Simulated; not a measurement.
# Fe_Si (Si site 1) (0) in a 96-atom cell of SiC (P6_3mc), part 2 of 2

Aim: the structure, spin and electronic states of Fe_Si (Si site 1) in SiC (P6_3mc) with charge 0. The model is a cell of 96 host atoms with 1 Si taken out and 1 Fe put in.

Plane-wave PAW DFT, PBE; relaxation and single points of a defect supercell.

So far: Starting point; Geometry, PBE.

## (3) Single point

Level of this step: plane-wave PAW DFT, PBE; single point of a neutral defect supercell on the structure relaxed with PBE.

This run also reports how far each state near the gap is spread, and the spin density at the nuclei.

File q0_M4.point/input.yaml:

```yaml
crystal:
  checkpoint: "../q0_M4.relax_smeared.run"
  host: checkpoint
basis:
  ecutwfc: 420
  xc_grid: 2
hamiltonian:
  xc: pbe
kpoints:
  mp_grid: { grid: [1, 1, 1] }
magnetization:
  spin_polarized: true
  initial_magnetization: 4
  spin_locking: { lock_magnetization: hard }
scf:
  occupations: { method: fermi_dirac, width: 0.01 }
  max_iter: 60
output:
  forces: true
  eigenvalues: true
  charged_corrections:
    epsilon: [7.02, 7.02, 7.32]
    static_epsilon: [10.34, 10.34, 11.03]
    defect_position: [0.5, 0.5, 0.499847]
  eigenstates: { localisation: true }
  populations: true
  efg: {}
  band_densities: [{ bands: [v1, v1] }, { bands: [c1, c1] }]
  write_density: true
  write_potential: true
  volumetric_format: npy
checkpoint:
  read: "../q0_M4.relax_smeared.run"
  write: "../q0_M4.point.run"
  compress: false
  write_wavefunctions: false
  write_every: 100000
```

Launch:

```
$ dft run input.yaml --threads 4 --pin off --max-ram 9420MiB --backend cpu --events-out ev --progress --plain --runs-dir out
```

Numbers of over 12 decimals in the logs are rounded to 6 here.

Log:

```text
[...]
crystal.checkpoint: the structure is that of <dir>, a `relax` run, at its step 10: its result, under pbe at a charge of 0 e; 96 atoms read, 1 with a starting moment; crystal.structure_sha256 for this input is
[...]
Crystal: 96 atoms, lattice volume = 1007.783 Å³
Basis set: ecut = 420 eV, 19671 PW (Γ), exchange–correlation on 144×144×144 points (8 copies of the dense FFT grid, shifted against one another)
Bands: 296, of which v1, the nominal top of the filled ones, is band 198 counted from 1 (197 counted from 0)
Symmetry: 1 space group operations
[...]
k-points: 1
[...]
Starting moments: Σ|m| = 4 μB on 1 of 96 sites; this step starts from the density that it was given
[...]
SCF iter   1: F=—  HF=-46423.728769 eV  |F-HF|=—  |Δ(HF+E_count)|=         —  Δρ=1.35e-6 (↑1.35e-6 ↓1.03e-6)  dr2=2.69e-8  dr2_m=6.67e-9  M=4.000 μB ∫|m|=4.225 μB  β_m=0.30  ethr=2.16e-11  ⟨swp⟩=3.0  Hψ=1380  notcnv=0
[...]
SCF iter   2: F=-46423.728769 eV  HF=-46423.728769 eV  |F-HF|=9.60e-10  |Δ(HF+E_count)|=   1.69e-9  Δρ=9.67e-7 (↑9.67e-7 ↓7.74e-7)  dr2=1.19e-8  dr2_m=3.59e-9  M=4.000 μB ∫|m|=4.225 μB  ethr=6.80e-12  ⟨swp⟩=6.5  Hψ=2473  notcnv=0
SCF 1 converged in 2 iterations: F = -46423.728769 eV  dr2 = 1.19e-8
[...]
SCF converged after 2 iterations
Magnetization: 4.0000 μB (200.0000 up, 196.0000 down)
Absolute magnetization: 4.2289 μB (∫|ρ↑−ρ↓|, with the PAW one-centre terms)
[...]
Per-site moments (μB) at R_I (Å): [(0.000497473, 0.780933), (0.00854425, 0.774510), (0.00854095, 0.774434), [... 93 left out ...]
Free energy (F): -46423.728769 eV
[...]
Internal energy: -46423.728738 eV  (E = F + TS)
E sigma→0 (E₀):  -46423.728753 eV
Entropy (-TS):   -0.000031 eV (-0.000 meV/atom)
Fermi energy:    10.224644 (↑ 10.224644, ↓ 9.916558) eV
[...]
--- Forces (eV/Å), atoms counted from 1 ---
  atom   1  Si    -0.00029804     0.00066999     0.00059933
  atom   2  Si    -0.00160513    -0.00009815     0.00169390
  [... 42 atoms left out ...]
  atom  45  C      0.00296322     0.00330624    -0.00321093
  [... 21 atoms left out ...]
  atom  67  C     -0.00142678     0.00635282    -0.00324106
  [... 5 atoms left out ...]
  atom  73  Fe    -0.00124436    -0.00274937     0.00260232
  atom  74  Si    -0.00221111     0.00171382     0.00286653
  atom  75  Si     0.00053476     0.00128158     0.00353223
  [... 3 atoms left out ...]
  atom  79  Si     0.00204630    -0.00155251     0.00106357
  atom  80  Si    -0.00545035    -0.00223623    -0.00024618
  [... 7 atoms left out ...]
  atom  88  C      0.00193590     0.00038181     0.00014935
  [... 3 atoms left out ...]
  atom  92  C      0.00281421    -0.00410935    -0.00441048
  [... 4 atoms left out ...]
  max |Σ_I F_I| component: 2.26e-5 eV/Å
--- PAW observables at the nuclei: V_zz in 10²¹ V/m², potentials from the cell's mean, atoms counted from 1 ---
  [... 2 lines on atoms farther from the defect left out ...]
  atom   2  Si V_zz =    -0.459389   η = 0.3108   by run symmetry: allowed
            electrostatic potential = -1361.998304 V   contact ρ = 12806.984529 e/Å³   contact ρ_s (e/Å³): all electrons +0.297616, valence +0.297091
  [... 84 lines on atoms farther from the defect left out ...]
  atom  45  C  V_zz =    +0.898738   η = 0.4805   by run symmetry: allowed
[...]
atom  67  C  V_zz =    +0.896496   η = 0.4814   by run symmetry: allowed
[...]
atom  73  Fe V_zz =    +8.613363   η = 0.3125   by run symmetry: allowed
[...]
atom  74  Si V_zz =    -0.618734   η = 0.5220   by run symmetry: allowed
[...]
atom  75  Si V_zz =    -0.617388   η = 0.5229   by run symmetry: allowed
[...]
atom  79  Si V_zz =    +0.978137   η = 0.3921   by run symmetry: allowed
[...]
atom  80  Si V_zz =    +0.982450   η = 0.3951   by run symmetry: allowed
[...]
atom  88  C  V_zz =    +1.591981   η = 0.2035   by run symmetry: allowed
[...]
atom  92  C  V_zz =    +0.646803   η = 0.9248   by run symmetry: allowed
[...]
--- Band table (eV) ---
[...]
--- Löwdin populations: 96 sites ---
  site symbol       q [e]    m [muB]
     0     Si      2.9373    -0.0011
     1     Si      2.9475     0.0203
  [... 42 atoms left out ...]
    44      C      4.9620     0.1418
  [... 21 atoms left out ...]
    66      C      4.9624     0.1424
  [... 5 atoms left out ...]
    72     Fe     14.9329     2.9079
    73     Si      2.9491     0.0186
    74     Si      2.9491     0.0186
  [... 3 atoms left out ...]
    78     Si      2.9669     0.0215
    79     Si      2.9669     0.0214
  [... 7 atoms left out ...]
    87      C      4.8758     0.0010
  [... 3 atoms left out ...]
    91      C      5.0134     0.2332
  [... 4 atoms left out ...]
  spilling = 0.009586 (of n_electrons = 396.000000)
--- Band densities, each state counted as filled ---
  window                                       electrons  max residual (eV)  cut levels
  bands: [v1, v1]                    1.000000 + 1.000000             3.8e-5           0
  bands: [c1, c1]                    1.000000 + 1.000000             3.0e-5           0
```

Wall time 41 s (4 threads of Arm Neoverse N1, shared host); peak memory 1.8 GiB.

From eigenstates.tsv, first k-point; energies on the run's zero. The participation number counts the atoms that a state is spread over, of 96; bands count from 0.

```
spin  band  energy (eV)  occupation  participation  largest share on  share
down   190        8.653        1.00           58.5               C20   0.04
down   191        8.802        1.00           56.9               C14   0.03
down   192        8.812        1.00           56.3              Fe73   0.03
down   193        9.284        1.00           67.3               C13   0.02
down   194        9.333        1.00           64.9               C96   0.03
down   195        9.336        1.00           65.3               C47   0.02
down   196       10.493        0.00            1.7              Fe73   0.76
down   197       10.509        0.00            1.7              Fe73   0.76
down   198       11.096        0.00            6.5              Fe73   0.37
down   199       11.121        0.00            6.0              Fe73   0.39
down   200       11.181        0.00            6.0              Fe73   0.38
  up   194        8.810        1.00           45.6               C88   0.05
  up   195        9.220        1.00           63.3              Fe73   0.03
  up   196        9.260        1.00           56.8              Fe73   0.03
  up   197        9.264        1.00           57.2               C96   0.03
  up   198       10.102        1.00            9.7              Fe73   0.23
  up   199       10.137        1.00            8.8              Fe73   0.24
  up   200       10.312        0.00            8.1              Fe73   0.27
  up   201       11.669        0.00           72.6              Si76   0.02
  up   202       11.676        0.00           71.7               Si5   0.02
  up   203       11.774        0.00           87.0               C38   0.02
  up   204       11.901        0.00           85.6              Si81   0.02
```

Under PBE at the zone centre alone, the highest filled state is spin up, spread over 9 of 96 atoms, and the lowest empty one, 0.18 eV above it, is spin up, spread over 8 of 96 atoms.

Valence electrons by atom (Löwdin), nearest atoms first, with the excess over far atoms of the same element, which can also hold differences between inequivalent host sites (the log counts sites from 0):

```
atom  distance from the centre (Å)  electrons  excess
Fe73                          0.01     14.933       -
 C88                          1.95      4.876  -0.101
 C45                          1.97      4.962  -0.015
 C67                          1.97      4.962  -0.015
 C92                          1.98      5.013   0.036
Si79                          3.09      2.967   0.023
Si80                          3.09      2.967   0.023
Si74                          3.09      2.949   0.005
```

The largest moments in the atoms' spheres: Fe73 2.64, C92 0.10, C67 0.06, C45 0.06, C68 0.02, C44 0.02 μB.

Contact couplings A = (2/3) μ0 ge μB gN μN ρs / (2S h), for each element's most abundant magnetic isotope:

```
atom  isotope  distance from the centre (Å)  contact spin density (e/Å³)  A (MHz)
 Si2     29Si                          3.10                        0.298     -9.8
 Si3     29Si                          3.10                        0.297     -9.8
Fe73     57Fe                          0.01                        -1.80     -9.6
 Si9     29Si                          3.12                        0.262     -8.6
Si74     29Si                          3.09                        0.257     -8.5
Si75     29Si                          3.10                        0.257     -8.5
Si79     29Si                          3.09                        0.255     -8.4
Si80     29Si                          3.09                        0.255     -8.4
Si27     29Si                          3.11                        0.230     -7.6
Si50     29Si                          3.12                        0.229     -7.5
```

Spin density in the ac plane at fractional y = 0.500, through the centre, with atoms of Si and C and Fe within 0.45 Å of it.

Ten even steps from '_' (-0.1 e/Å³) to '@' (5.2 e/Å³), each cell a mean:
```
____________________________________________________________
____________________________________________________________
____________________________________________________________
____________________________________________________________
____________________________________________________________
____________________________________________________________
____________________________________________________________
____________________________________________________________
____________________________________________________________
____________________________________________________________
____________________________..::..__________________________
__________________________..**@@--__________________________
____________________________==**--__________________________
____________________________________________________________
____________________________________________________________
____________________________________________________________
____________________________________________________________
____________________________________________________________
____________________________________________________________
____________________________________________________________
____________________________________________________________
____________________________________________________________
____________________________________________________________
____________________________________________________________
```
Columns run along a (10.7 Å), rows up along c (10.1 Å). Atoms in or near the plane, at fractional coordinates: Si at (0.00, 0.50), Si at (0.33, 0.25), Si at (0.17, 0.75), Si at (0.00, 0.00), C at (0.00, 0.19), C at (0.00, 0.69), C at (0.33, 0.44), C at (0.17, 0.94), Fe at (0.50, 0.50), Si at (0.83, 0.25), Si at (0.67, 0.75), Si at (0.50, 0.00), C at (0.50, 0.19), C at (0.50, 0.69) and more.

Valence density in the ac plane at fractional y = 0.500, through the centre, with atoms of Si and C and Fe within 0.45 Å of it. It is the smooth field of the valence electrons, not physical close to the nuclei.

Values in e/Å³, 13 rows by 16 columns, each cell a mean:
```
 0  1  2  1  0  0  0  0  0  1  2  1  0  0  0  0
 0  0  1  1  0  0  0  0  0  0  1  1  0  0  0  0
 0  0  0  0  0  0  0  0  0  0  0  0  0  0  0  0
 1  1  0  0  0  0  0  1  1  1  0  0  0  0  0  1
 1  1  0  0  0  0  0  1  1  0  0  0  0  0  0  1
 1  0  0  0  0  0  0  2  4  0  0  0  0  0  0  0
 0  0  0  0  1  1  1 10 17  1  0  0  1  1  1  0
 0  0  0  0  1  2  1  1  1  0  0  0  1  2  1  0
 0  0  0  0  0  1  0  0  0  0  0  0  0  1  0  0
 1  0  0  0  0  0  0  1  1  0  0  0  0  0  0  1
 2  1  0  0  0  0  1  1  2  1  0  0  0  0  1  1
 1  0  0  0  0  0  0  1  1  0  0  0  0  0  0  1
 0  0  0  0  0  0  0  0  0  0  0  0  0  0  0  0
```
Columns run along a (10.7 Å), rows up along c (10.1 Å). Atoms in or near the plane, at fractional coordinates: Si at (0.00, 0.50), Si at (0.33, 0.25), Si at (0.17, 0.75), Si at (0.00, 0.00), C at (0.00, 0.19), C at (0.00, 0.69), C at (0.33, 0.44), C at (0.17, 0.94), Fe at (0.50, 0.50), Si at (0.83, 0.25), Si at (0.67, 0.75), Si at (0.50, 0.00), C at (0.50, 0.19), C at (0.50, 0.69) and more.

Electrostatic potential energy in the ac plane at fractional y = 0.500, through the centre, with atoms of Si and C and Fe within 0.45 Å of it. With pseudopotentials it is smooth inside the atoms' cores, unlike the true potential.

Ten even steps from '0' (-57 eV) to '9' (13 eV), each cell a mean:
```
137731589999851037731589999851
578610389999986578610389999986
899864799999999899854799999999
999987899999999999987899999999
999743589999999999743589999999
888410269999998788510268999998
157510379999972157510269999973
038865789999961048865689999961
479998999999986579998999999985
789999999999998789999999999998
358999999999964358999999999974
026999999889841026999999888841
137999997226852136999997315751
578999995005886568999997103886
899999998557999999999998647999
999999999878999999999999888999
999999987435899999999987435899
889999984002688899999984002688
158999985113773158999985113773
038999998657861038999998657861
479999999989985479999999989985
789999999999998789999999999998
358999999999874358999999999874
026888999999840026888999999840
```
Columns run along a (10.7 Å; values clipped at the 3rd and 97th percentile), rows up along c (10.1 Å). Atoms in or near the plane, at fractional coordinates: Si at (0.00, 0.50), Si at (0.33, 0.25), Si at (0.17, 0.75), Si at (0.00, 0.00), C at (0.00, 0.19), C at (0.00, 0.69), C at (0.33, 0.44), C at (0.17, 0.94), Fe at (0.50, 0.50), Si at (0.83, 0.25), Si at (0.67, 0.75), Si at (0.50, 0.00), C at (0.50, 0.19), C at (0.50, 0.69) and more.

From the caveats of place-levels on the PBE run of this state at the zone centre alone, each cut to its opening words:

- charge 0 (4 μB): its only k-point is the zone centre, where a defect's energies can be off by tenths of an eV or more
- charge 0 (4 μB): flagged: stability check not made

## (4) Summary of results

```yaml
charge: 0
total_moment: 4.00 μB, locked in the input
energy_gained_in_the_first_finished_relaxation_of_this_state_as_set_up: 2.93 eV, from the randomly displaced start
largest_displacement_from_the_ideal_sites: 0.09 Å
neighbours_of_fe73: C 1.96, C 1.97, C 1.97, C 1.98, Si 3.09, Si 3.09, Si 3.09, Si 3.09, Si 3.10, Si 3.10, Si 3.10, Si 3.10, Si 3.11, Si 3.12 Å
move_of_fe73_off_its_site: 0.00 Å
highest_filled_state_at_the_first_k_point: spin up, spread over 9 of 96 atoms
lowest_empty_state_at_the_first_k_point: 0.18 eV above it, spin up, spread over 8 of 96 atoms
largest_moment_in_an_atom_s_sphere: 2.64 μB on Fe73
largest_contact_hyperfine_coupling: -9.8 MHz (29Si, Si2)
```

In words: At charge 0 the cell relaxes by 2.93 eV from its start (a figure that depends in part on that start) in its first finished relaxation; after the last one (PBE) atoms stand up to 0.09 Å from the ideal sites; at the first k-point the highest filled state is spread over 9 of 96 atoms and the lowest empty one lies 0.18 eV above it. place-levels (PBE) holds charge 0 at 4 μB. The energy fell by 2.928 eV from the randomly displaced start; against the sites as typed, C92 ends farthest off, by 0.09 Å, once the mean shift is taken out. Keep in mind: sampling at the zone centre alone can move energies of charged and open-shell states by tenths of an eV or more in cells of this size; PBE makes the gap too small and tends to spread out bound carriers.

[Logs are printed without paths, hosts, clocks, repeated set-up lines and the standing remarks that a program may print on its own settings, such as how far it seeks lower states.]

[Hosts, paths, dates, database ids (printed as entryN), source tags and the programs' standing remarks are cut or masked in the printed files.]

[A defect's name tells the site on which it was built; relaxed atoms can leave that site.]

[For some hosts the program warned that the k-mesh of the response run may be too coarse for force constants and the static dielectric constant; such warnings are not shown here.]
